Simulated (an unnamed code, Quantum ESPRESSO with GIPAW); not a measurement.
# From a field gradient to a quadrupolar line: 17O in SnO (Romarchite)

A plane-wave PAW calculation (PBE, the unnamed code) gives this electric field gradient, in 10²¹ V/m² and Cartesian axes, at one O site of SnO (Romarchite) (atom 3; bound to Sn4; site symmetry -4m2):

```
     -0.3100        0.0000        0.0000
      0.0000       -0.3100        0.0000
      0.0000        0.0000        0.6199
```

17O has spin 5/2, Q = -0.02558 barn and |γ|/2π = 5.7742 MHz/T. The cell is the P4/nmm form of a database entry, atoms relaxed, static and at 0 K, with no spin-orbit coupling beside its heavy atoms. 

**Task.** Find C_Q, η_Q and ν_Q, and the shift and width of the central transition under fast MAS at 9.4 T and 14.1 T.

1. The tensor is symmetric and traceless. Its eigenvalues, ordered by size, are V_xx = -0.3100, V_yy = -0.3100 and V_zz = 0.6199.

2. η_Q = (V_xx − V_yy)/V_zz = 0.000.

3. C_Q = eQV_zz/h. One unit of 10²¹ V/m² with one barn gives 24.18 MHz, so C_Q = 24.18 × −0.02558 × 0.6199 = -0.383 MHz. A spectrum shows its size, not its sign.

4. ν_Q = 3C_Q/[2I(2I−1)] = 0.058 MHz in size, and P_Q = |C_Q|√(1 + η²/3) = 0.383 MHz.

5. The resonances lie at ν0 = 54.28 and 81.42 MHz, so ν_Q/ν0 is 0.001 at most and second order holds. The centre of gravity moves by δ_Q = −(3/40)(P_Q/ν0)² F × 10⁶ ppm, with F = [I(I+1) − 3/4]/[I²(2I−1)²] = 0.08: -0.299 ppm at 9.4 T and -0.133 ppm at 14.1 T.

6. Summing the second-order term over orientations gives a full width of 0.641 ppm (0.035 kHz) and 0.285 ppm (0.023 kHz). In ppm both fall as 1/B²: (9.4/14.1)² = 0.444. The spinning rate must pass the static width for this shape to show cleanly.

Cost of the run (unnamed code, SCF and fields at the nuclei, PBE, SnO, 4 atoms, k-mesh 12×12×9, cutoff 420 eV): 3.1 s of wall time on 4 threads of Arm Neoverse V2, shared host.

[Banner, clock, file and message-heading lines were taken out of the pw.x and gipaw.x logs.]

[Logs are printed without paths, hosts, clocks, repeated set-up lines and the standing remarks that a program may print on its own settings, such as how far it seeks lower states.]

[Hosts, paths, dates, database ids (printed as entryN), source tags and the programs' standing remarks are cut or masked in the printed files.]

[This study's Quantum ESPRESSO runs used a patched development version (8.0dev).]
